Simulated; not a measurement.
# Sharvin conductance of Rh (Fm-3m), part 2 of 2

Wanted: the ballistic conductance of Rh (Fm-3m) along low-index directions, as a figure of merit for narrow wires.

unnamed code; plane-wave DFT, PBE, PAW files; ballistic transport by layer matching (Landauer), zero bias.

So far, lead conductance per cell (G₀): step 3 (current along the normal of (100)) 2.18.

## (5) Current along the normal of (111)

The cell is set up so that its first two vectors span the (111) plane. A perfect crystal passes every channel, so the count of right-moving states at the Fermi level is the result.

System of this step: Rh. The structure is cubic, space group Fm-3m (No. 225). The conventional cell has a = 3.803 Å, b = 3.803 Å, c = 3.803 Å, α = 90.00°, β = 90.00°, γ = 90.00°. Nearest to Rh lie 12 Rh at 2.69 Å. built on the (1 1 1) plane.

Contents of input.yaml:

```yaml
crystal:
  lattice:
    - [2.6891977995, 0.0, 0.0]
    - [-1.3445988998, 2.3289136102, 0.0]
    - [0.0, 0.0, 6.5871624263]
  atoms:
    - { symbol: Rh, position: [0.0, 0.0, 0.0] }
    - { symbol: Rh, position: [0.3333333333, 0.6666666667, 0.3333333333] }
    - { symbol: Rh, position: [0.6666666667, 0.3333333333, 0.6666666667] }
hamiltonian:
  xc: pbe
scf:
  occupations: { method: fermi_dirac, width: 0.05 }
kpoints:
  mp_grid: { grid: [17, 17, 6] }
output:
  transmission:
    leads: [[0, 0]]
    kmesh: [36, 36]
    e_range: [-0.27, 0.27]
    de: 0.036
```

Started as:

```
dft run input.yaml --threads 4 --pin off --max-ram 15360MiB --backend cpu --events-out ev --progress --plain --runs-dir out
```

Numbers of over 12 decimals in the logs are rounded to 6 here.

The log of the run:

```text
[...]
Crystal: 3 atoms, lattice volume = 41.255 Å³
Basis set: ecut = 420 eV, 845 PW (Γ)
Bands: 31, of which v1, the nominal top of the filled ones, is band 26 counted from 1 (25 counted from 0)
Symmetry: 36 space group operations
[...]
k-points: 180 of 1734
[...]
SCF iter   1: F=—  HF=-19208.668557 eV  |F-HF|=—  |Δ(HF+E_count)|=         —  Δρ=2.92e-3  dr2=1.23e-3  ethr=1.77e-3  ⟨swp⟩=5.3  Hψ=19274  notcnv=0
[...]
SCF iter   6: F=-19208.671686 eV  HF=-19208.671686 eV  |F-HF|=4.58e-10  |Δ(HF+E_count)|=   9.26e-9  Δρ=2.72e-6  dr2=1.95e-9  ethr=7.64e-11  ⟨swp⟩=1.0  Hψ=12123  notcnv=0
SCF 1 converged in 6 iterations: F = -19208.671686 eV  dr2 = 1.95e-9
[...]
transmission: 156 of 1524 steps passed
transmission: 312 of 1524 steps passed
[...]
transmission: 1524 of 1524 steps passed
SCF converged after 6 iterations
Free energy (F): -19208.671686 eV
[...]
Internal energy: -19208.642301 eV  (E = F + TS)
E sigma→0 (E₀):  -19208.656994 eV
Entropy (-TS):   -0.029385 eV (-9.795 meV/atom)
Fermi energy:    22.391045 eV
[...]
--- Band table (eV; the first three rows and the last of 180) ---
  k-point 0: bands = [... 22 lower, 20.4069, 20.4069, 21.3947, 21.3947, 22.1544, 22.1544, 22.1544, 22.1544, ... 1 higher]
  k-point 1: bands = [... 22 lower, 19.6234, 21.3673, 21.3673, 21.5795, 21.7379, 21.7379, 22.5596, 22.5596, ... 1 higher]
  k-point 2: bands = [... 22 lower, 19.6884, 21.3083, 21.3083, 21.4232, 21.4232, 22.6481, 22.8527, 22.8527, ... 1 higher]
  k-point 179: bands = [... 22 lower, 21.0954, 21.0954, 22.7662, 22.8786, 22.8786, 28.7130, 29.4912, 29.4912, ... 1 higher]
--- Transmission ---
  basis      : 55 plane waves across, 12 finite elements along
  points     : 127, standing for a mesh of 36 x 36
[...]
crystal 0  : Rh3, at the sites [0, 0], period 6.5872 Å: whole cells are its period
[...]
filled         : 4.6 meV over the level at which it is neutral
    channels       : 1.768519e0 a spin
[...]
slowest decay  : 0.1275 /Å at (0.4167, 0.1667)
```

Run time: 56 s. Hardware: 4 threads of Arm Neoverse V1, shared host; peak memory 0.43 GiB; 2.5 min of CPU time.

This step gave:

```yaml
free_energy: -19208.6717 eV
energy_at_zero_smearing: -19208.6570 eV
fermi_energy: 22.39 eV
cell_area: 6.263 Å²
ballistic_conductance_of_the_lead: 2.18e15 S/m²
estimated_errors_of_the_lead_s_conductance: 0, 2.5, 0.1 % (band edges, k-mesh, distance from neutral)
lead_conductance_per_cell: 1.765 G₀
```

Per spin. Open channels, zone mean, lead against energy, zero at the Fermi level:

```csv
energy (eV),"open channels, zone mean, lead"
-0.270,1.72
-0.234,1.69
-0.198,1.71
-0.162,1.73
-0.126,1.74
-0.090,1.81
-0.054,1.75
-0.018,1.77
0.018,1.77
0.054,1.77
0.090,1.85
0.126,1.88
0.162,1.89
0.198,1.90
0.234,1.90
0.270,1.92
```

Open channels over k1 and k2. At -0.0180 eV from the Fermi level (the log's summary may quote the solved energy on the other side of it).

Ten even steps from '0' (0.39) to '9' (3.00), each cell a mean:
```
899636322222226368996624222222224246
667669652222226696776522022222222023
446889778866688977888464224244444224
224696666664446666668762222224862222
222378666666666666666962222222352222
222249666666666666666688222222224222
222229266666666666666664742222222122
222249266666666666666666457522224124
646679666666666666666666666877664444
766896666666666667766666666666895677
998678666666666669986666666666696699
888669766666666666886666666666669768
655537788666666666666666666666699763
442264444784666666666666666666496444
222022222227546666666666666666292222
222242222222476666666666666666592222
222224222222248866666666666666696222
222226632222226876666665556666669532
222225754222226598866887778886689864
642042222242044466689864222448896664
753132222222132669976562222222565699
986462222222234669996462222222234679
```
Columns: k1 (b1) from -0.5 to 0.472; rows upwards: k2 (b2) from -0.5 to 0.472.

K parallel (0, 0); listed up to 1.5 Å⁻¹. Im kz of the slowest decaying states against energy, zero at the Fermi level:

```csv
energy (eV),decay 1 (Å⁻¹),decay 2 (Å⁻¹)
-0.270,0.588,0.748
-0.234,0.598,0.751
-0.198,0.608,0.753
-0.162,0.617,0.755
-0.126,0.626,0.758
-0.090,0.635,0.760
-0.054,0.643,0.762
-0.018,0.651,0.764
0.018,0.659,0.766
0.054,0.667,0.768
0.090,0.674,0.771
0.126,0.681,0.773
0.162,0.688,0.774
0.198,0.695,0.776
0.234,0.701,0.778
0.270,0.708,0.780
```

The ballistic conductance of the lead is 2.2e15 S/m², 5.0 % under the 2.3e15 S/m² of the last finished run, no more than the error estimates, leads' steps apart, of 3.3 and 2.5 % together.

## (6) Figures of merit

This step: plane-wave DFT, PBE, PAW files; ballistic transport by layer matching (Landauer), zero bias; Drude sums at 300 K from the states by energy.

This step gave:

| Property | Result |
| --- | --- |
| neutral level | -0.006158 eV from the run's Fermi level |
| DOS at the Fermi level | 1.285 states/eV a cell |
| DOS at the Fermi level per atom | 1.285 states/eV an atom |
| plasma energies | 10.06, 10.06, 10.06 eV |
| r.m.s. Fermi speed | 643685 m/s |
| resistivity × relaxation time, principal values | 4.84e-22, 4.84e-22, 4.84e-22 Ω m s |
| resistivity × relaxation time | 4.84e-22 Ω m s |

Conductivity over relaxation time, 300 K, Cartesian axes of the cell (S/(m s)):

```
2067889999999999934464                      0                      0
                     0 2067889999999999934464                      0
                     0                      0 2067889999999999934464
```

Density of states, thermal kernel of 300 K against energy, zero at the neutral level; read off at these points:

```csv
energy (eV),"density of states, thermal kernel of 300 K (states/eV a cell)"
-1.50,1.49
-1.40,1.51
-1.35,1.53
-1.25,1.63
-1.20,1.70
-1.10,1.43
-1.00,1.38
-0.95,1.39
-0.85,1.31
-0.75,1.25
-0.70,1.23
-0.60,1.20
-0.55,1.19
-0.45,1.18
-0.35,1.18
-0.30,1.18
-0.20,1.20
-0.10,1.23
-0.05,1.26
0.00,1.29
0.05,1.32
0.10,1.37
0.20,1.50
0.30,1.75
0.35,1.96
0.45,2.22
0.55,2.13
0.60,1.88
0.70,1.39
0.75,1.19
0.85,0.906
0.95,0.696
1.00,0.447
1.10,0.233
1.20,0.226
1.25,0.226
1.35,0.227
1.40,0.228
1.50,0.228
```

Table of squared plasma energy, xx = yy = zz by chemical potential, zero at the neutral level:

```csv
chemical potential (eV),"squared plasma energy, xx = yy = zz (eV²)"
-1.50,105
-1.35,105
-1.20,104
-1.05,103
-0.95,102
-0.80,101
-0.65,101
-0.50,100
-0.35,101
-0.20,101
-0.05,101
0.00,101
0.05,101
0.20,99.6
0.35,92.7
0.50,80.8
0.65,68.2
0.80,63.1
0.95,60.7
1.05,61.2
1.20,65.0
1.35,68.7
1.50,72.2
```

The last column is rho x lambda for a spherical Fermi surface alone. Sharvin, by row:

```csv
run,G per area (S/m²),0.75 / (G per area) (Ω m²)
hkl100,2.34e15,3.21e-16
hkl110,2.30e15,3.26e-16
hkl111,2.18e15,3.43e-16
```

## (7) Transmission mesh of span 20 Å

This rung of the mesh ladder takes 10×10 points.

This step: plane-wave DFT, PBE, PAW files; ballistic transport by layer matching (Landauer), zero bias.

Changes to input.yaml since step 5:

```diff
@@ -18,3 +18,3 @@
     leads: [[0, 0]]
-    kmesh: [36, 36]
+    kmesh: [10, 10]
     e_range: [-0.27, 0.27]
```

The log of the run:

```text
[...]
Crystal: 3 atoms, lattice volume = 41.255 Å³
Basis set: ecut = 420 eV, 845 PW (Γ)
Bands: 31, of which v1, the nominal top of the filled ones, is band 26 counted from 1 (25 counted from 0)
Symmetry: 36 space group operations
[...]
k-points: 180 of 1734
[...]
SCF iter   1: F=—  HF=-19208.668557 eV  |F-HF|=—  |Δ(HF+E_count)|=         —  Δρ=2.92e-3  dr2=1.23e-3  ethr=1.77e-3  ⟨swp⟩=5.3  Hψ=19274  notcnv=0
[...]
SCF iter   6: F=-19208.671686 eV  HF=-19208.671686 eV  |F-HF|=4.58e-10  |Δ(HF+E_count)|=   9.26e-9  Δρ=2.72e-6  dr2=1.95e-9  ethr=7.64e-11  ⟨swp⟩=1.0  Hψ=12123  notcnv=0
SCF 1 converged in 6 iterations: F = -19208.671686 eV  dr2 = 1.95e-9
[...]
transmission: 24 of 168 steps passed
transmission: 36 of 168 steps passed
[...]
transmission: 168 of 168 steps passed
SCF converged after 6 iterations
Free energy (F): -19208.671686 eV
[...]
Internal energy: -19208.642301 eV  (E = F + TS)
E sigma→0 (E₀):  -19208.656994 eV
Entropy (-TS):   -0.029385 eV (-9.795 meV/atom)
Fermi energy:    22.391045 eV
[...]
--- Band table (eV; the first three rows and the last of 180) ---
  k-point 0: bands = [... 22 lower, 20.4069, 20.4069, 21.3947, 21.3947, 22.1544, 22.1544, 22.1544, 22.1544, ... 1 higher]
  k-point 1: bands = [... 22 lower, 19.6234, 21.3673, 21.3673, 21.5795, 21.7379, 21.7379, 22.5596, 22.5596, ... 1 higher]
  k-point 2: bands = [... 22 lower, 19.6884, 21.3083, 21.3083, 21.4232, 21.4232, 22.6481, 22.8527, 22.8527, ... 1 higher]
  k-point 179: bands = [... 22 lower, 21.0954, 21.0954, 22.7662, 22.8786, 22.8786, 28.7130, 29.4912, 29.4912, ... 1 higher]
--- Transmission ---
  basis      : 55 plane waves across, 12 finite elements along
  points     : 14, standing for a mesh of 10 x 10
[...]
crystal 0  : Rh3, at the sites [0, 0], period 6.5872 Å: whole cells are its period
[...]
filled         : 25.0 meV under the level at which it is neutral
    channels       : 1.800000e0 a spin
[...]
```

Wall time 8 s (4 threads); peak memory 0.43 GiB; 23 s of CPU time.

The run finished with changed settings (output.transmission.kmesh = [10, 10]); it serves as a test.

## (8) Transmission mesh of span 40 Å

This rung of the mesh ladder takes 18×18 points.

Changes to input.yaml since step 7:

```diff
@@ -18,3 +18,3 @@
     leads: [[0, 0]]
-    kmesh: [10, 10]
+    kmesh: [18, 18]
     e_range: [-0.27, 0.27]
```

The log of the run:

```text
[...]
Crystal: 3 atoms, lattice volume = 41.255 Å³
Basis set: ecut = 420 eV, 845 PW (Γ)
Bands: 31, of which v1, the nominal top of the filled ones, is band 26 counted from 1 (25 counted from 0)
Symmetry: 36 space group operations
[...]
k-points: 180 of 1734
[...]
SCF iter   1: F=—  HF=-19208.668557 eV  |F-HF|=—  |Δ(HF+E_count)|=         —  Δρ=2.92e-3  dr2=1.23e-3  ethr=1.77e-3  ⟨swp⟩=5.3  Hψ=19274  notcnv=0
[...]
SCF iter   6: F=-19208.671686 eV  HF=-19208.671686 eV  |F-HF|=4.58e-10  |Δ(HF+E_count)|=   9.26e-9  Δρ=2.72e-6  dr2=1.95e-9  ethr=7.64e-11  ⟨swp⟩=1.0  Hψ=12123  notcnv=0
SCF 1 converged in 6 iterations: F = -19208.671686 eV  dr2 = 1.95e-9
[...]
transmission: 48 of 444 steps passed
transmission: 96 of 444 steps passed
[...]
transmission: 444 of 444 steps passed
SCF converged after 6 iterations
Free energy (F): -19208.671686 eV
[...]
Internal energy: -19208.642301 eV  (E = F + TS)
E sigma→0 (E₀):  -19208.656994 eV
Entropy (-TS):   -0.029385 eV (-9.795 meV/atom)
Fermi energy:    22.391045 eV
[...]
--- Band table (eV; the first three rows and the last of 180) ---
  k-point 0: bands = [... 22 lower, 20.4069, 20.4069, 21.3947, 21.3947, 22.1544, 22.1544, 22.1544, 22.1544, ... 1 higher]
  k-point 1: bands = [... 22 lower, 19.6234, 21.3673, 21.3673, 21.5795, 21.7379, 21.7379, 22.5596, 22.5596, ... 1 higher]
  k-point 2: bands = [... 22 lower, 19.6884, 21.3083, 21.3083, 21.4232, 21.4232, 22.6481, 22.8527, 22.8527, ... 1 higher]
  k-point 179: bands = [... 22 lower, 21.0954, 21.0954, 22.7662, 22.8786, 22.8786, 28.7130, 29.4912, 29.4912, ... 1 higher]
--- Transmission ---
  basis      : 55 plane waves across, 12 finite elements along
  points     : 37, standing for a mesh of 18 x 18
[...]
crystal 0  : Rh3, at the sites [0, 0], period 6.5872 Å: whole cells are its period
[...]
filled         : 4.5 meV under the level at which it is neutral
    channels       : 1.777778e0 a spin
[...]
```

Elapsed: 17 s, on 4 threads; peak memory 0.43 GiB.

The run finished with changed settings (output.transmission.kmesh = [18, 18]); it serves as a test.

## (9) Transmission mesh of span 130 Å: output.transmission.kmesh = [56, 56]

This rung of the mesh ladder takes 56×56 points.

Changes to input.yaml since step 8:

```diff
@@ -18,3 +18,3 @@
     leads: [[0, 0]]
-    kmesh: [18, 18]
+    kmesh: [56, 56]
     e_range: [-0.27, 0.27]
```

The log of the run:

```text
[...]
Crystal: 3 atoms, lattice volume = 41.255 Å³
Basis set: ecut = 420 eV, 845 PW (Γ)
Bands: 31, of which v1, the nominal top of the filled ones, is band 26 counted from 1 (25 counted from 0)
Symmetry: 36 space group operations
[...]
k-points: 180 of 1734
[...]
SCF iter   1: F=—  HF=-19208.668557 eV  |F-HF|=—  |Δ(HF+E_count)|=         —  Δρ=2.92e-3  dr2=1.23e-3  ethr=1.77e-3  ⟨swp⟩=5.3  Hψ=19274  notcnv=0
[...]
SCF iter   6: F=-19208.671686 eV  HF=-19208.671686 eV  |F-HF|=4.58e-10  |Δ(HF+E_count)|=   9.26e-9  Δρ=2.72e-6  dr2=1.95e-9  ethr=7.64e-11  ⟨swp⟩=1.0  Hψ=12123  notcnv=0
SCF 1 converged in 6 iterations: F = -19208.671686 eV  dr2 = 1.95e-9
[...]
transmission: 348 of 3480 steps passed
transmission: 696 of 3480 steps passed
[...]
transmission: 3480 of 3480 steps passed
SCF converged after 6 iterations
Free energy (F): -19208.671686 eV
[...]
Internal energy: -19208.642301 eV  (E = F + TS)
E sigma→0 (E₀):  -19208.656994 eV
Entropy (-TS):   -0.029385 eV (-9.795 meV/atom)
Fermi energy:    22.391045 eV
[...]
--- Band table (eV; the first three rows and the last of 180) ---
  k-point 0: bands = [... 22 lower, 20.4069, 20.4069, 21.3947, 21.3947, 22.1544, 22.1544, 22.1544, 22.1544, ... 1 higher]
  k-point 1: bands = [... 22 lower, 19.6234, 21.3673, 21.3673, 21.5795, 21.7379, 21.7379, 22.5596, 22.5596, ... 1 higher]
  k-point 2: bands = [... 22 lower, 19.6884, 21.3083, 21.3083, 21.4232, 21.4232, 22.6481, 22.8527, 22.8527, ... 1 higher]
  k-point 179: bands = [... 22 lower, 21.0954, 21.0954, 22.7662, 22.8786, 22.8786, 28.7130, 29.4912, 29.4912, ... 1 higher]
--- Transmission ---
  basis      : 55 plane waves across, 12 finite elements along
  points     : 290, standing for a mesh of 56 x 56
[...]
crystal 0  : Rh3, at the sites [0, 0], period 6.5872 Å: whole cells are its period
[...]
filled         : 2.2 meV over the level at which it is neutral
    channels       : 1.786990e0 a spin
[...]
slowest decay  : 0.0974 /Å at (0.4107, 0.1786)
```

Wall time 2.1 min (4 threads); peak memory 0.43 GiB.

Numbers from this step:

| Quantity | Value |
| --- | --- |
| ballistic conductance of the lead | 2.21e15 S/m² |
| estimated errors of the lead's conductance | 0, 1.1, 0 % (band edges, k-mesh, distance from neutral) |
| lead conductance per cell | 1.784 G₀ |

Per spin. Open channels, zone mean, lead against energy, zero at the Fermi level:

```csv
energy (eV),"open channels, zone mean, lead"
-0.270,1.72
-0.234,1.68
-0.198,1.70
-0.162,1.72
-0.126,1.75
-0.090,1.74
-0.054,1.76
-0.018,1.77
0.018,1.79
0.054,1.81
0.090,1.82
0.126,1.87
0.162,1.88
0.198,1.90
0.234,1.91
0.270,1.94
```

Open channels over k1 and k2. At -0.0180 eV from the Fermi level (the log's summary may quote the solved energy on the other side of it).

Values, 12 rows by 16 columns, each cell a mean:
```
2.49 2.06 1.85 1.09 1.00 1.00 1.78 2.12 2.55 1.71 1.00 0.98 1.00 1.00 1.03 1.62
1.62 2.13 2.70 2.23 2.08 2.27 2.44 2.34 2.45 1.92 1.28 1.05 1.31 1.45 1.15 1.11
1.00 1.53 2.31 2.00 2.00 2.12 2.00 2.00 1.95 2.46 1.18 1.00 1.00 1.29 1.12 1.00
1.00 1.00 2.56 2.05 2.00 2.00 2.00 2.00 2.00 2.00 2.31 1.41 1.00 1.00 0.94 0.98
1.56 1.70 2.49 2.04 2.00 2.00 2.00 2.00 2.00 2.00 2.06 2.16 1.99 1.68 1.44 1.40
2.46 2.26 2.39 2.00 2.00 2.00 2.00 2.24 2.24 2.00 2.00 2.00 2.03 2.46 2.09 2.52
2.40 1.99 2.34 2.21 2.04 2.00 2.00 2.06 2.24 2.00 2.00 2.00 2.00 2.08 2.51 2.08
1.26 1.03 1.47 1.41 2.06 2.29 2.00 2.00 2.00 2.00 2.00 2.00 2.00 2.53 1.67 1.39
1.00 1.02 1.06 1.00 1.04 1.90 2.18 2.00 2.00 2.00 2.00 2.00 2.00 2.43 1.45 1.00
1.00 1.00 1.47 1.06 1.00 1.00 2.09 2.15 2.04 2.08 2.21 2.05 2.08 2.08 2.17 1.13
1.29 0.92 1.36 1.28 1.12 0.92 1.71 2.18 2.38 2.44 1.90 1.82 2.00 2.49 2.23 1.93
2.28 1.36 1.06 1.00 1.00 1.02 1.55 2.43 2.53 1.88 1.18 1.00 1.00 1.43 1.90 2.57
```
Columns: k1 (b1) from -0.5 to 0.482; rows upwards: k2 (b2) from -0.5 to 0.482.

K parallel (0, 0); listed up to 1.5 Å⁻¹. Table of Im kz of the slowest decaying states by energy, zero at the Fermi level:

(Unchanged from step 5.)

## (10) Conductance against the mesh

This step: plane-wave DFT, PBE, PAW files; ballistic transport by layer matching (Landauer), zero bias; conductance against the mesh across the current.

Ballistic conductance of the lead against span of the mesh:

```csv
span of the mesh (Å),ballistic conductance of the lead (S/m²)
20.0,2.1e15
40.0,2.2e15
80.0,2.2e15
130.0,2.2e15
```

## (11) Summary of results

| Quantity | Value |
| --- | --- |
| Sharvin conductance along the normal of (100) | 2.3e15 S/m² |
| Sharvin conductance along the normal of (110) | 2.3e15 S/m² |
| Sharvin conductance along the normal of (111) | 2.2e15 S/m² |
| DOS at the Fermi level per atom | 1.29 states/eV an atom |
| r.m.s. Fermi speed | 6.4e5 m/s |
| resistivity × relaxation time | 4.8e-22 Ω m s |

**Reading.** Rh (Fm-3m) conducts ballistically at 2.2 to 2.3×10¹⁵ S/m², above copper's free-electron value, G0 k_F²/4π = 1.14×10¹⁵ S/m² for k_F = 1.36 Å⁻¹. The mean over these directions is 2.3×10¹⁵ S/m²; for a spherical Fermi surface 3/(4 G/A) would give ρλ = 3.3×10⁻¹⁶ Ω m², and narrow wires want a small ρλ. The best direction conducts 7.1 % more than the worst; with an error estimate of up to 3.8 % on each value, that isn't resolved. This Fermi surface has several sheets, so the spherical formula is a guide alone. With the measured resistivity, 4.3 µΩ cm at 273 K (CRC Handbook of Chemistry and Physics, 84th ed., 2003, Electrical Resistivity of Pure Metals), ρτ gives a relaxation time of 11 fs and a mean free path near 7.2 nm. A ballistic conductance counts channels; it says nothing of how often electrons scatter.

[Logs are printed without paths, hosts, clocks, repeated set-up lines and the standing remarks that a program may print on its own settings, such as how far it seeks lower states.]

[Hosts, paths, dates, database ids (printed as entryN), source tags and the programs' standing remarks are cut or masked in the printed files.]
